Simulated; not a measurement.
**Quasiparticle gap of CaH2O2 (Portlandite)**

Aim: the quasiparticle gap of CaH2O2 (Portlandite), starting from PBEsol.

Method: PBEsol, then G0W0 on it, plane waves, PAW.

## 1. The structure

It takes space group P-3m1 (No. 164, trigonal). Conventional cell: a = 3.589 Å, b = 3.589 Å, c = 4.911 Å, α = 90.00°, β = 90.00°, γ = 120.00°. Nearest to Ca lie 6 O at 2.36 Å. Nearest to H lie 1 O at 0.97 Å. O has 1 H at 0.97 Å and 3 Ca at 2.36 Å nearest. Farther neighbours and most contacts between anions are not listed.

Geometry: measured cell, ions relaxed with PBEsol. The runs that relaxed it are not among those shown. The default PAW set here is soft_2. Its files were made with PBE.

## 2. The PBEsol band structure

Levels along a band path and on the mesh show where this functional puts the band edges.

This step: DFT, PBEsol, plane waves, PAW.

input.yaml

```yaml
crystal:
  lattice:
    - [3.589, 0.0, 0.0]
    - [-1.7945, 3.1081651742, 0.0]
    - [0.0, 0.0, 4.911]
  atoms:
    - { symbol: Ca, position: [0.0, 0.0, 0.0] }
    - { symbol: H, position: [0.3333333333, 0.6666666667, 0.5697504016] }
    - { symbol: H, position: [0.6666666667, 0.3333333333, 0.4302495984] }
    - { symbol: O, position: [0.3333333333, 0.6666666667, 0.7682643583] }
    - { symbol: O, position: [0.6666666667, 0.3333333333, 0.2317356417] }
kpoints:
  mp_grid: { grid: [12, 12, 6] }
  band_path:
    path:
      - [[0.0, 0.0, 0.0], [0.5, 0.0, 0.0], [0.33333333, 0.33333333, 0.0], [0.0, 0.0, 0.0], [0.0, 0.0, 0.5], [0.5, 0.0, 0.5], [0.33333333, 0.33333333, 0.5], [0.0, 0.0, 0.5]]
      - [[0.5, 0.0, 0.5], [0.5, 0.0, 0.0]]
      - [[0.33333333, 0.33333333, 0.5], [0.33333333, 0.33333333, 0.0]]
    npoints: 10
hamiltonian:
  xc: pbesol
scf:
  occupations: { method: fermi_dirac, width: 0.02 }
  n_extra_bands: 5
output:
  eigenvalues: true
  write_density: true
  write_potential: true
  elf: true
  volumetric_format: npy
```

Run with:

```sh
$ dft run input.yaml --threads 3 --pin off --max-ram 92160MiB --backend cuda --events-out ev --progress --plain --runs-dir out --devices 1 --max-vram 13GiB
```

Numbers of over 12 decimals in the logs are rounded to 6 here.

Output:

```text
scf.n_extra_bands = 5 over 12 filled bands (N_el = 24.0): the run solves 17 bands
GPUs: using 1 of 1 available (devices: 1).
Engine: dft, x86_64-unknown-linux-gnu
Pseudopotentials: kind: paw
Pseudopotential: Ca, paw, valence charge 10, recommended cutoff 420 eV (normal), Ca.paw
Pseudopotential: H, paw, valence charge 1, recommended cutoff 420 eV (normal), H.paw
Pseudopotential: O, paw, valence charge 6, recommended cutoff 420 eV (normal), O.paw
Functional definition: PBEsol
  exchange = pbesol_x
  correlation = pbesol_c
device memory: the entry about to start is reckoned to put 2.1 GiB on a device that reports 48.6 GiB free (of which the cap on the GPU budget leaves the run 13.0 GiB)
GPU FFT provider: cuFFT
GPU libraries: cuBLAS 13.8.2, cuFFT 12.4.0, cuSOLVER 12.3.4
Crystal: 5 atoms, lattice volume = 54.783 Å³
Basis set: ecut = 420 eV, 1055 PW (Γ)
Bands: 17, of which v1, the nominal top of the filled ones, is band 12 counted from 1 (11 counted from 0)
Symmetry: 12 space group operations
Space group: P-3m1 (ITA 164), of the structure as read, at distance tolerance 3.8e-5 Å
k-points: 100 of 864
Non-local potential: Ca, projectors of the file, l = 0: 3, l = 1: 2, l = 2: 2
Non-local potential: H, projectors of the file, l = 0: 2, l = 1: 1
Non-local potential: O, projectors of the file, l = 0: 2, l = 1: 2, l = 2: 1
PAW form: soft (Blöchl's): semilocal exchange-correlation on the pseudo side does not see the compensation charge
PAW frozen core: Ca, regenerated for the run's functional, and the local potential with it (the file was generated under x = pbe(κ = 0.804, μ = 0.219515), c = pbe(β = 0.066725))
PAW frozen core: O, regenerated for the run's functional, and the local potential with it (the file was generated under x = pbe(κ = 0.804, μ = 0.219515), c = pbe(β = 0.066725))
PAW one-centre angular grid: Ca, 110 points (default); XC on 64 Gauss nodes
PAW one-centre angular grid: H, 110 points (default); XC on 64 Gauss nodes
PAW one-centre angular grid: O, 110 points (default); XC on 64 Gauss nodes
Initial density: superposition of atomic densities (neutral atoms: chi_scale 0, normalization atom), corrected by the library's trained network
Initial wavefunctions: pseudopotential atomic-orbital guess
GPU buffer pool allocated for 20736 grid points (all kernels)
GPU transforms: local potential and band sums: pruned to the plane-wave sphere, on 24×24×36
Functional: x = pbesol(κ = 0.804, μ = 0.123457), c = pbesol(β = 0.046)
SCF iter   1: F=—  HF=-2951.269169 eV  |F-HF|=—  |Δ(HF+E_count)|=         —  Δρ=1.06e-2  dr2=4.85e-2  ethr=1.77e-3  ⟨swp⟩=8.0  Hψ=11278  notcnv=0
preconditioner: auto → none  [insulator: Δε(μ)=3.911 eV  Ē_g=16.831 eV  σ=0.020 eV  W_gap=1.00  n_scr=8 (ndim 8)  ℏωp=23.5 eV  f_vac=0.055  D(μ)=0.00/eV (n_scr^D=0)  ε∞_Penn≈3.0]
SCF iter   2: F=—  HF=-2951.259431 eV  |F-HF|=—  |Δ(HF+E_count)|=   9.74e-3  Δρ=6.14e-3  dr2=1.46e-2  ethr=2.02e-4  ⟨swp⟩=2.0  Hψ=3675  notcnv=0  defer=100
SCF iter   3: F=—  HF=-2951.255339 eV  |F-HF|=—  |Δ(HF+E_count)|=   4.09e-3  Δρ=1.53e-3  dr2=6.51e-4  ethr=6.09e-5  ⟨swp⟩=2.0  Hψ=2723  notcnv=0  defer=100
SCF iter   4: F=—  HF=-2951.255194 eV  |F-HF|=—  |Δ(HF+E_count)|=   1.45e-4  Δρ=2.39e-4  dr2=2.86e-5  ethr=2.71e-6  ⟨swp⟩=3.1  Hψ=3639  notcnv=0  defer=100
SCF iter   5: F=—  HF=-2951.255210 eV  |F-HF|=—  |Δ(HF+E_count)|=   1.62e-5  Δρ=8.82e-5  dr2=2.76e-6  ethr=1.19e-7  ⟨swp⟩=2.4  Hψ=2593  notcnv=0  defer=100
SCF iter   6: F=—  HF=-2951.255211 eV  |F-HF|=—  |Δ(HF+E_count)|=   1.07e-6  Δρ=2.96e-5  dr2=3.18e-7  ethr=1.15e-8  ⟨swp⟩=2.0  Hψ=2182  notcnv=0  defer=100
SCF iter   7: F=-2951.255211 eV  HF=-2951.255211 eV  |F-HF|=5.15e-9  |Δ(HF+E_count)|=   2.60e-7  Δρ=4.51e-6  dr2=8.54e-9  ethr=4.17e-10  ⟨swp⟩=6.9  Hψ=6819  notcnv=0
SCF 1 converged in 7 iterations: F = -2951.255211 eV  dr2 = 8.54e-9
  greatest PAW one-centre occupation: 0.996 electrons in one spin orbital (limit 2), on the Ca atom at site 0 (counted from 0), in its partial waves of l = 0
device memory: the entry about to start is reckoned to put 1.5 GiB on a device that reports 47.3 GiB free (of which the cap on the GPU budget leaves the run 13.0 GiB)
NSCF: frozen V_eff on 93 k-points, pencils in batches of 32, up to order 76
SCF converged after 7 iterations
Free energy (F): -2951.255211 eV
Harris-Foulkes:  -2951.255211 eV  (|F-HF|=5.15e-9)
Internal energy: -2951.255211 eV  (E = F + TS)
E sigma→0 (E₀):  -2951.255211 eV
Fermi energy:    4.813511 eV
--- Per-component energies (eV) ---
  E_band       = -206.912189
  E_kinetic    = 656.613167
  E_local      = -1672.107061  (includes V_loc(G=0)·N_el)
  E_nonlocal   = 164.701704
  E_hartree    = 581.472812
  E_xc         = -299.640135
  E_vxc        = -380.803216  (∫ρ·V_xc dr)
  E_paw        = -1143.166548  (= ΣΔE_a)
  E_vpaw       = -138.266977  (= ΣTr[D̂ρ^β])
  E_aug_tail   = 0.002513  (compensation charges beyond the density's cutoff)
  E_ewald      = -1239.321034
  E_core_change = 0.189370  (= ΣΔE_core)
  E_smearing   = -0.000000  (= −TS)
  E_closure    = -0.000000  (closes the sum)
  Σ components = -2951.255211   (vs F -2951.255211, Δ=0.00e0)
--- Band table (eV; the first three rows and the last of 100) ---
  k-point 0: bands = [... 8 lower, 1.6393, 1.6393, 2.7835, 2.7835, 6.8110, 10.3418, 10.7348, 10.7348, ... 1 higher]
  k-point 1: bands = [... 8 lower, 1.6706, 1.6706, 2.7402, 2.7402, 7.1170, 10.2223, 10.6936, 10.6936, ... 1 higher]
  k-point 2: bands = [... 8 lower, 1.7421, 1.7421, 2.6459, 2.6459, 7.8449, 10.0623, 10.6135, 10.6135, ... 1 higher]
  k-point 99: bands = [... 8 lower, 1.6988, 1.6988, 1.7462, 1.9544, 10.6820, 10.6820, 10.9978, 11.6982, ... 1 higher]
```

The job ended after 9.8 s (1 × NVIDIA H100 80GB HBM3 (shared by 6 runs) with 3 threads of AMD EPYC 7R13 (Zen 3), shared host; peak memory 0.9 GiB; 13 s of CPU time).

This step gave:

| Item | Value |
| --- | --- |
| filled bands | 12 |
| gap | 4.027 eV |
| valence top at | Γ |
| conduction bottom at | Γ |
| least direct gap | 4.027 eV |

Over mesh and path the gap is 4.027 eV, direct, at k = Γ.

The electronic bands at the labelled points (eV, zero at the top of the highest nominally filled band):

```csv
point,band 9,band 10,band 11,band 12,band 13,band 14,band 15,band 16
Γ,-1.14,-1.14,0.00,0.00,4.03,7.56,7.95,7.95
halfway,-1.22,-0.98,-0.91,-0.25,5.44,6.71,7.52,8.49
M,-1.96,-0.87,-0.68,-0.63,5.99,7.21,7.51,9.13
halfway,-1.82,-1.12,-0.94,-0.35,6.35,7.11,7.29,9.12
K,-1.62,-1.24,-1.24,-0.21,6.79,7.07,7.07,9.12
halfway,-1.23,-1.06,-1.00,-0.28,5.76,6.85,7.15,8.75
Γ,-1.14,-1.14,0.00,0.00,4.03,7.56,7.95,7.95
halfway,-1.08,-1.08,-0.09,-0.09,4.67,7.36,7.87,7.87
A,-1.00,-1.00,-0.19,-0.19,5.56,7.15,7.79,7.79
halfway,-0.94,-0.90,-0.74,-0.32,6.04,7.15,7.76,8.40
L,-1.33,-0.98,-0.95,-0.33,6.79,7.52,8.24,8.75
halfway,-1.25,-1.10,-0.85,-0.60,7.15,7.87,8.43,8.61
H,-1.08,-1.08,-1.04,-0.83,7.90,7.90,8.21,8.91
halfway,-1.07,-0.83,-0.68,-0.51,6.26,7.30,7.61,8.51
A,-1.00,-1.00,-0.19,-0.19,5.56,7.15,7.79,7.79
jump to L,-1.33,-0.98,-0.95,-0.33,6.79,7.52,8.24,8.75
halfway,-1.68,-0.89,-0.87,-0.43,6.35,7.29,7.76,9.11
M,-1.96,-0.87,-0.68,-0.63,5.99,7.21,7.51,9.13
jump to H,-1.08,-1.08,-1.04,-0.83,7.90,7.90,8.21,8.91
halfway,-1.42,-1.16,-1.16,-0.42,7.25,7.40,7.40,9.08
K,-1.62,-1.24,-1.24,-0.21,6.79,7.07,7.07,9.12
```

Valence density in the ac plane at fractional y = 0.333, with atoms of H and O within 0.2 Å of it. It is the smooth field of the valence electrons, not physical close to the nuclei.

Ten steps, logarithmic in the rise over the least value, from '_' (0.0 e/Å³) to '@' (7.1 e/Å³), each cell a mean:
```
::::----::....____________..
::::----::....____________..
::::----::....____________..
::------::....____________..
::::----::....____________..
..::::::::..______________..
............________________
__......__________....______
______________..::::::....__
____________..::==++==--..__
__________..::==++##**==--..
__________..--++**####++--::
..______..::--**##%%%%**++--
..______..::==##@@@@@@%%**--
::..____..--==##@@@@@@%%**==
::........::==**%%@@@@##++--
::..::::..::--++**##**++==::
::::::::::::::--======--::::
::::----::......::::::::....
```
Columns run along a (3.6 Å), rows up along c (4.9 Å). Atoms in or near the plane, at fractional coordinates: H at (0.67, 0.43), O at (0.67, 0.23).

ELF in the ac plane at fractional y = 0.333, with atoms of H and O within 0.2 Å of it. It is the smooth field of the valence electrons, not physical close to the nuclei.

Values, 19 rows by 14 columns, each cell a mean:
```
0.05 0.09 0.13 0.11 0.07 0.04 0.02 0.03 0.06 0.08 0.07 0.04 0.02 0.03
0.06 0.08 0.09 0.08 0.07 0.05 0.03 0.02 0.02 0.02 0.02 0.02 0.03 0.04
0.14 0.16 0.18 0.17 0.15 0.12 0.08 0.04 0.02 0.01 0.02 0.03 0.06 0.10
0.34 0.41 0.43 0.43 0.37 0.28 0.16 0.06 0.03 0.02 0.02 0.04 0.11 0.22
0.44 0.53 0.57 0.55 0.48 0.35 0.19 0.06 0.03 0.02 0.02 0.05 0.12 0.26
0.38 0.48 0.52 0.50 0.42 0.29 0.14 0.05 0.02 0.02 0.02 0.04 0.09 0.20
0.22 0.31 0.36 0.34 0.26 0.15 0.06 0.03 0.03 0.04 0.04 0.03 0.04 0.10
0.09 0.16 0.21 0.19 0.12 0.06 0.03 0.05 0.15 0.24 0.20 0.08 0.03 0.04
0.04 0.07 0.10 0.09 0.05 0.03 0.05 0.23 0.55 0.73 0.67 0.36 0.11 0.03
0.03 0.03 0.03 0.03 0.02 0.05 0.16 0.57 0.88 0.96 0.93 0.72 0.32 0.09
0.06 0.02 0.02 0.02 0.04 0.12 0.33 0.70 0.91 0.97 0.95 0.80 0.50 0.21
0.14 0.05 0.02 0.03 0.10 0.25 0.46 0.70 0.86 0.93 0.90 0.77 0.57 0.36
0.27 0.08 0.02 0.04 0.19 0.42 0.61 0.74 0.75 0.73 0.74 0.75 0.68 0.54
0.36 0.10 0.02 0.05 0.24 0.55 0.75 0.80 0.63 0.37 0.50 0.76 0.79 0.68
0.30 0.07 0.02 0.04 0.19 0.54 0.79 0.84 0.66 0.37 0.51 0.80 0.84 0.71
0.16 0.04 0.03 0.03 0.10 0.38 0.74 0.85 0.78 0.66 0.72 0.84 0.82 0.59
0.06 0.06 0.09 0.08 0.05 0.15 0.48 0.77 0.80 0.79 0.80 0.79 0.64 0.30
0.05 0.12 0.19 0.16 0.07 0.06 0.19 0.51 0.64 0.68 0.66 0.57 0.33 0.11
0.06 0.15 0.22 0.19 0.09 0.04 0.05 0.18 0.33 0.39 0.36 0.24 0.10 0.04
```
Columns run along a (3.6 Å), rows up along c (4.9 Å). Atoms in or near the plane, at fractional coordinates: H at (0.67, 0.43), O at (0.67, 0.23).

(Part 1 of 2 ends here.)

[Paths, hosts, dates, memory and timing lines, banners, echoed tables and standing remarks are left out of the program output.]

[Logs are printed without paths, hosts, clocks, repeated set-up lines and the standing remarks that a program may print on its own settings, such as how far it seeks lower states.]

[Runs of the session that timed out or met a known fault of the program may be left out.]

[Cells called generated may have been cut or substituted from an entry of the Crystallography Open Database or the Materials Project.]

[Hosts, paths, dates, database ids (printed as entryN), source tags and the programs' standing remarks are cut or masked in the printed files.]

[Where an RPA ε∞ is given, it is that of the G0W0 mesh and is not shown converged in it. Names of k-points follow the symmetry that the program found, which can be lower than the space group named. Band edges on a path are those of the sampled points; other points can move an edge, and change direct to indirect where valleys lie close.]

[Hybrid gaps are those of their k-mesh and are not shown converged in it.]
